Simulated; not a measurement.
# The substitutional impurity Zr_Ga in Ga2O3 (C2/m) at charge +1

How does the lattice of Ga2O3 (C2/m) respond to Zr_Ga at charge +1, and which states lie at the filling edge? The model is a cell of 120 host atoms with 1 Ga taken out and 1 Zr put in.

Method: plane-wave PAW DFT, r2SCAN; relaxation and single points of a defect supercell at fixed charge in a uniform background.

### Step 1. The structure

The cell holds 120 atoms: 47 Ga, 72 O and 1 Zr. Its edges and angles: a = 12.253 Å, b = 9.117 Å, c = 11.616 Å, α = 90.0°, β = 103.8°, γ = 90.0°. It derives from Ga2O3 (space group C2/m). Nearest the centre at fractional (0.591, 0.500, 0.397): Zr48 at 0.00 Å, O78 at 1.83 Å, O90 at 1.84 Å, O50 at 1.84 Å, O56 at 1.87 Å, Ga88 at 3.04 Å, Ga8 at 3.04 Å, Ga42 at 3.28 Å. The cell carries charge +1.

The host's dielectric constants go in as inputs: (4.07, 4.18, 4.18) for the electrons alone, principal values (10.78, 10.83, 13.86) with the ions, computed on the host (DFPT, PBEsol, on the r2SCAN cell), and a cell off the functional's own equilibrium shifts the ionic part.

The cell's shortest repeat is 9.1 Å.

### Step 2. Relaxation, r2SCAN

Random displacements of about 0.05 Å break the site symmetry at the start, so that the relaxation can reach a distorted minimum if there is one. Forces are taken at one point at (¼, ¼, ¼). The cell holds 1 electron fewer than the neutral one, with a uniform background that keeps it neutral on the whole.

Contents of qp1.relax/input.yaml:

```yaml
crystal:
  lattice:
    - [12.25319083, 0.0, -0.00523009]
    - [0.0, 9.11688287, 0.0]
    - [-2.76692459, 0.0, 11.28190484]
  atoms:
    - { symbol: Ga, position: [0.34129147, 0.0, 0.34277278] }
    - { symbol: Ga, position: [0.84129147, 0.16666667, 0.34277278] }
[... 2 atom lines left out ...]
    - { symbol: Ga, position: [0.4094761, 0.16666667, 0.10259635] }
[... 2 atom lines left out ...]
    - { symbol: Ga, position: [0.5905239, 0.16666667, 0.39740365] }
[... 1 atom line left out ...]
    - { symbol: O, position: [0.503746, 0.0, 0.37190185] }
[... 2 atom lines left out ...]
    - { symbol: O, position: [0.32666853, 0.16666667, 0.21823812] }
[... 2 atom lines left out ...]
    - { symbol: O, position: [0.67333147, 0.16666667, 0.28176188] }
[... 2 atom lines left out ...]
    - { symbol: O, position: [0.33580996, 0.16666667, 0.44544077] }
[... 18 atom lines left out ...]
    - { symbol: O, position: [0.66419004, 0.16666667, 0.55455923] }
[... 2 atom lines left out ...]
    - { symbol: Ga, position: [0.34129147, 0.33333333, 0.34277278] }
    - { symbol: Ga, position: [0.84129147, 0.5, 0.34277278] }
[... 1 atom line left out ...]
    - { symbol: Ga, position: [0.65870853, 0.33333333, 0.15722722] }
    - { symbol: Ga, position: [0.4094761, 0.5, 0.10259635] }
[... 2 atom lines left out ...]
    - { symbol: Zr, position: [0.5905239, 0.5, 0.39740365] }
[... 1 atom line left out ...]
    - { symbol: O, position: [0.503746, 0.33333333, 0.37190185] }
    - { symbol: O, position: [0.496254, 0.33333333, 0.12809815] }
[... 1 atom line left out ...]
    - { symbol: O, position: [0.32666853, 0.5, 0.21823812] }
    - { symbol: O, position: [0.82666853, 0.33333333, 0.21823812] }
[... 1 atom line left out ...]
    - { symbol: O, position: [0.67333147, 0.5, 0.28176188] }
[... 1 atom line left out ...]
    - { symbol: O, position: [0.66419004, 0.5, 0.05455923] }
    - { symbol: O, position: [0.33580996, 0.5, 0.44544077] }
    - { symbol: O, position: [0.83580996, 0.33333333, 0.44544077] }
[... 3 atom lines left out ...]
    - { symbol: Ga, position: [0.65870853, 0.33333333, 0.65722722] }
    - { symbol: Ga, position: [0.4094761, 0.5, 0.60259635] }
    - { symbol: Ga, position: [0.9094761, 0.33333333, 0.60259635] }
[... 4 atom lines left out ...]
    - { symbol: O, position: [0.496254, 0.33333333, 0.62809815] }
[... 2 atom lines left out ...]
    - { symbol: O, position: [0.82666853, 0.33333333, 0.71823812] }
[... 1 atom line left out ...]
    - { symbol: O, position: [0.67333147, 0.5, 0.78176188] }
[... 1 atom line left out ...]
    - { symbol: O, position: [0.66419004, 0.5, 0.55455923] }
[... 2 atom lines left out ...]
    - { symbol: Ga, position: [0.34129147, 0.66666667, 0.34277278] }
    - { symbol: Ga, position: [0.84129147, 0.83333333, 0.34277278] }
[... 1 atom line left out ...]
    - { symbol: Ga, position: [0.65870853, 0.66666667, 0.15722722] }
    - { symbol: Ga, position: [0.4094761, 0.83333333, 0.10259635] }
[... 2 atom lines left out ...]
    - { symbol: Ga, position: [0.5905239, 0.83333333, 0.39740365] }
[... 1 atom line left out ...]
    - { symbol: O, position: [0.503746, 0.66666667, 0.37190185] }
    - { symbol: O, position: [0.496254, 0.66666667, 0.12809815] }
[... 1 atom line left out ...]
    - { symbol: O, position: [0.32666853, 0.83333333, 0.21823812] }
    - { symbol: O, position: [0.82666853, 0.66666667, 0.21823812] }
[... 1 atom line left out ...]
    - { symbol: O, position: [0.67333147, 0.83333333, 0.28176188] }
[... 2 atom lines left out ...]
    - { symbol: O, position: [0.33580996, 0.83333333, 0.44544077] }
    - { symbol: O, position: [0.83580996, 0.66666667, 0.44544077] }
[... 3 atom lines left out ...]
    - { symbol: Ga, position: [0.65870853, 0.66666667, 0.65722722] }
[... 1 atom line left out ...]
    - { symbol: Ga, position: [0.9094761, 0.66666667, 0.60259635] }
[... 4 atom lines left out ...]
    - { symbol: O, position: [0.496254, 0.66666667, 0.62809815] }
[... 2 atom lines left out ...]
    - { symbol: O, position: [0.82666853, 0.66666667, 0.71823812] }
[... 3 atom lines left out ...]
    - { symbol: O, position: [0.66419004, 0.83333333, 0.55455923] }
[... 1 atom line left out ...]
    - { symbol: O, position: [0.83580996, 0.66666667, 0.94544077] }
  host:
    repeats: [1, 3, 2]
    atoms:
      - { symbol: Ga, position: [0.34129147, 0.0, 0.68554557] }
      - { symbol: Ga, position: [0.84129147, 0.5, 0.68554557] }
      # ... 18 more atoms of the perfect host
total_charge: 1
basis:
  ecutwfc: 500
  xc_grid: 2
hamiltonian:
  xc: r2scan
  pseudopotentials: { kind: paw, paw: { folder: soft_1 } }
kpoints:
  mp_grid: { grid: [1, 1, 1], shift: [0.25, 0.25, 0.25] }
scf:
  occupations: { method: fixed }
  max_iter: 100
output:
  forces: true
  charged_corrections:
    epsilon: [4.07, 4.18, 4.18]
    static_epsilon: [[11.02, 0.0, -0.83], [0.0, 10.83, 0.0], [-0.83, 0.0, 13.62]]
    defect_position: [0.590524, 0.5, 0.397404]
relax:
  f_tol: 0.02
  max_steps: 80
  random_displacement: { amplitude: 0.05, seed: 9948 }
checkpoint:
  write: "../qp1.relax.run"
  compress: false
  write_wavefunctions: true
  write_every: 100000
```

Started as:

```sh
dft run input.yaml --threads 32 --pin off --max-ram 56524MiB --backend cuda --events-out ev --progress --plain --runs-dir out --max-vram 78GiB
```

The program printed:

```text
Engine: dft, aarch64-unknown-linux-gnu
[...]
Pseudopotential: Ga, paw, valence charge 13, recommended cutoff 500 eV (meta_gga), soft_1/Ga.paw
Pseudopotential: O, paw, valence charge 6, recommended cutoff 500 eV (meta_gga), soft_1/O.paw
Pseudopotential: Zr, paw, valence charge 12, recommended cutoff 500 eV (meta_gga), soft_1/Zr.paw
Functional definition: r2SCAN
[...]
Crystal: 120 atoms, lattice volume = 1260.180 Å³
Basis set: ecut = 500 eV, 32007 PW (Γ), exchange–correlation on 180×144×180 points (8 copies of the dense FFT grid, shifted against one another)
Bands: 647, of which v1, the nominal top of the filled ones, is band 527 counted from 1 (526 counted from 0)
[...]
Functional: x = r2scan, c = r2scan; τ floored in thin density (d = 2e-4 eV/Å³)
SCF iter   1: F=—  HF=-223376.845862 eV  |F-HF|=—  |Δ(HF+E_count)|=         —  Δρ=1.34e-1  dr2=1.11e2  dr2_τ=8.20e0  ethr=3.10e-3  ⟨swp⟩=4.0  Hψ=1798  notcnv=0  defer=115
[...]
SCF iter   2: F=—  HF=-223353.454921 eV  |F-HF|=—  |Δ(HF+E_count)|=    2.34e1  Δρ=6.17e-2  dr2=2.31e1  dr2_τ=8.37e-1  ethr=3.10e-3  ⟨swp⟩=2.0  Hψ=1231  notcnv=0  defer=115
[...]
SCF 1 converged in 9 iterations: F = -223348.828994 eV  dr2 = 2.24e-6
[...]
relax step   1: F+E_penalty+E_count = -223348.82899364 eV  Δ(F+E_penalty+E_count) = +0.000e0 eV  max|allowed force component| = 3.834e0 eV/Å  Δτ_max = 0.0000 Å  (9 SCF iters, dr2 threshold 1.00e-5 eV, [...]
[...]
SCF iter   1: F=—  HF=-223351.403687 eV  |F-HF|=—  |Δ(HF+E_count)|=         —  Δρ=1.63e-2  dr2=1.27e0  dr2_τ=5.15e0  ethr=1.20e-4  ⟨swp⟩=1.0  Hψ=2197  notcnv=0  defer=116
[...]
SCF iter   2: F=—  HF=-223351.590232 eV  |F-HF|=—  |Δ(HF+E_count)|=   1.87e-1  Δρ=8.16e-3  dr2=2.91e-1  dr2_τ=1.22e-2  ethr=1.20e-4  ⟨swp⟩=2.0  Hψ=1061  notcnv=0  defer=117
[...]
SCF 8 converged in 2 iterations: F = -223352.367754 eV  dr2 = 1.30e-8
[...]
```

Wall time 11 s (1 × NVIDIA GB200 with 32 threads of Arm Neoverse V2, shared host); peak memory 2.7 GiB.

The steps of the relaxation:

```csv
step,energy less that of the first step (eV),largest force component (eV/Å)
1,0.0000,3.8336
2,-2.7470,1.1640
3,-3.0893,1.7398
4,-3.4904,0.2914
5,-3.5376,0.0352
6,-3.5386,0.0307
7,-3.5388,0.0063
```

The atoms that moved most (Å, from the sites as typed, ahead of the random displacement, the mean shift of all atoms taken out):

```csv
atom,dx,dy,dz,length
O56,0.075,0.000,-0.098,0.123
O78,0.037,0.000,0.117,0.123
O90,-0.025,0.098,-0.003,0.101
O50,-0.025,-0.098,-0.003,0.101
Ga104,-0.007,0.030,0.096,0.101
Ga64,-0.007,-0.029,0.096,0.101
O59,0.099,0.000,-0.007,0.099
Ga88,0.036,0.066,0.018,0.078
```

The largest force component ends at 0.0063 eV/Å, within the tolerance of 0.02 eV/Å. The energy fell by 3.54 eV, counted from the randomly displaced start.

Neighbours of Zr48 at the end:

```csv
atom,distance (Å)
O78,1.939
O90,1.946
O50,1.946
O56,1.983
Ga88,3.105
Ga8,3.105
O100,3.201
O60,3.202
O59,3.219
```

### Step 3. Single point on the relaxed structure

The relaxed structure is kept and the sampling changed to a 2×2×2 shifted mesh. This run also reports how far each state near the gap is spread.

The sampling is now a 2×2×2 shifted mesh.

Contents of qp1.point/input.yaml:

```yaml
crystal:
  checkpoint: "../qp1.relax.run"
  host: checkpoint
total_charge: 1
basis:
  ecutwfc: 500
  xc_grid: 2
hamiltonian:
  xc: r2scan
  pseudopotentials: { kind: paw, paw: { folder: soft_1 } }
kpoints:
  mp_grid: { grid: [2, 2, 2], shift: [0.5, 0.5, 0.5] }
scf:
  occupations: { method: fermi_dirac, width: 0.01 }
  max_iter: 100
output:
  forces: true
  eigenvalues: true
  charged_corrections:
    epsilon: [4.07, 4.18, 4.18]
    static_epsilon: [[11.02, 0.0, -0.83], [0.0, 10.83, 0.0], [-0.83, 0.0, 13.62]]
    defect_position: [0.590524, 0.5, 0.397404]
  eigenstates: { localisation: true }
  populations: true
  band_densities: [{ bands: [v1, v1] }, { bands: [c1, c1] }]
  write_density: true
  write_potential: true
  volumetric_format: npy
  elf: true
checkpoint:
  read: "../qp1.relax.run"
  write: "../qp1.point.run"
  compress: false
  write_wavefunctions: false
  write_every: 100000
```

The program printed:

```text
crystal.checkpoint: the structure is that of <dir>, a `relax` run, at its step 7: its result, under r2scan at a charge of 1 e; 120 atoms read, 0 with a starting moment; crystal.structure_sha256 for th [...]
[...]
Crystal: 120 atoms, lattice volume = 1260.180 Å³
Basis set: ecut = 500 eV, 32007 PW (Γ), exchange–correlation on 180×144×180 points (8 copies of the dense FFT grid, shifted against one another)
Bands: 647, of which v1, the nominal top of the filled ones, is band 527 counted from 1 (526 counted from 0)
[...]
SCF iter   2: F=—  HF=-223352.356635 eV  |F-HF|=—  |Δ(HF+E_count)|=   4.48e-3  Δρ=3.64e-5  dr2=4.31e-6  dr2_τ=3.14e-7  ethr=1.56e-9  ⟨swp⟩=1.0  Hψ=2588  notcnv=0
[...]
SCF iter   4: F=-223352.356635 eV  HF=-223352.356635 eV  |F-HF|=3.41e-9  |Δ(HF+E_count)|=   1.07e-7  Δρ=1.24e-6  dr2=1.27e-8  dr2_τ=1.37e-9  ethr=9.49e-12  ⟨swp⟩=10.0  Hψ=22426  notcnv=0
SCF 1 converged in 4 iterations: F = -223352.356635 eV  dr2 = 1.27e-8
[...]
SCF converged after 4 iterations
[...]
--- Löwdin populations: 120 sites ---
[...]
spilling = 0.002692 (of n_electrons = 1054.000000)
--- Band densities, each state counted as filled ---
[...]
```

The job ended after 7.2 s (1 × NVIDIA GB200 with 32 threads; peak memory 4 GiB).

Under r2SCAN at a 2×2×2 shifted mesh the largest force component on this structure is 0.01 eV/Å.

States next to the filling edge at the first k-point, on the run's own zero (eigenstates.tsv). The participation number counts the atoms that a state is spread over, of 120; bands count from 0.

```csv
spin,band,energy (eV),occupation,participation,largest share on,share
both,521,7.631,2.00,15.7,O52,0.11
both,522,7.649,2.00,42.5,O79,0.05
both,523,7.664,2.00,16.2,O11,0.12
both,524,7.704,2.00,25.3,O69,0.09
both,525,7.722,2.00,22.4,O12,0.09
both,526,7.762,2.00,47.2,O37,0.04
both,527,11.747,0.00,117.0,Ga8,0.01
both,528,12.543,0.00,116.5,Ga88,0.01
both,529,12.700,0.00,116.7,Zr48,0.01
both,530,12.921,0.00,2.6,Zr48,0.61
both,531,13.351,0.00,11.3,Zr48,0.28
```

Under r2SCAN at the first k-point of a 2×2×2 shifted mesh, the highest filled state is spread over 47 of 120 atoms, and the lowest empty one, 3.98 eV above it, is spread over 117 of 120 atoms.

From the caveats of place-levels on the r2SCAN run of this state at a 2×2×2 shifted mesh, each cut to its opening words:

- charge +1: it parts from the run at its places by a charge that spreads by about 5.7 Å along one vector (2.1 Å or more is wide), by its potential at epsilon [4.07, 4.18, [...]

### Step 4. What came out

```yaml
charge: +1
total_moment: none, the run has no spin polarisation
energy_gained_in_the_first_finished_relaxation_of_this_state_as_set_up: 3.54 eV, from the randomly displaced start
largest_displacement_from_the_ideal_sites: 0.12 Å
neighbours_of_zr48: O 1.94, O 1.95, O 1.95, O 1.98, Ga 3.11, Ga 3.11 Å
move_of_zr48_off_its_site: 0.02 Å
highest_filled_state_at_the_first_k_point: spread over 47 of 120 atoms
lowest_empty_state_at_the_first_k_point: 3.98 eV above it, spread over 117 of 120 atoms
```

At charge +1 the cell relaxes by 3.54 eV from its start (a figure that depends in part on that start) in its first finished relaxation; after the last one (r2SCAN) atoms stand up to 0.12 Å from the ideal sites; at the first k-point the highest filled state is spread over 47 of 120 atoms and the lowest empty one lies 3.98 eV above it. place-levels (r2SCAN) holds charge +1 at 0 μB, and puts (+1/0) at 3.05 eV (with band filling) (no change of the lowest state) above the valence top, with a gap of 3.04 eV. The energy fell by 3.539 eV from the randomly displaced start; against the sites as typed, O56 ends farthest off, by 0.12 Å, once the mean shift is taken out. Against a neutral run at the same places, place-levels reads the difference in charge as wide (5.75 Å where it is widest against the cell, wide from 2.06 Å); the carrier so read can be that of either run. Limits: r2SCAN makes the gap too small and tends to spread out bound carriers.

[Logs are printed without paths, hosts, clocks, repeated set-up lines and the standing remarks that a program may print on its own settings, such as how far it seeks lower states.]

[Hosts, paths, dates, database ids (printed as entryN), source tags and the programs' standing remarks are cut or masked in the printed files.]

[A defect's name tells the site on which it was built; relaxed atoms can leave that site.]

[For some hosts the program warned that the k-mesh of the response run may be too coarse for force constants and the static dielectric constant; such warnings are not shown here.]
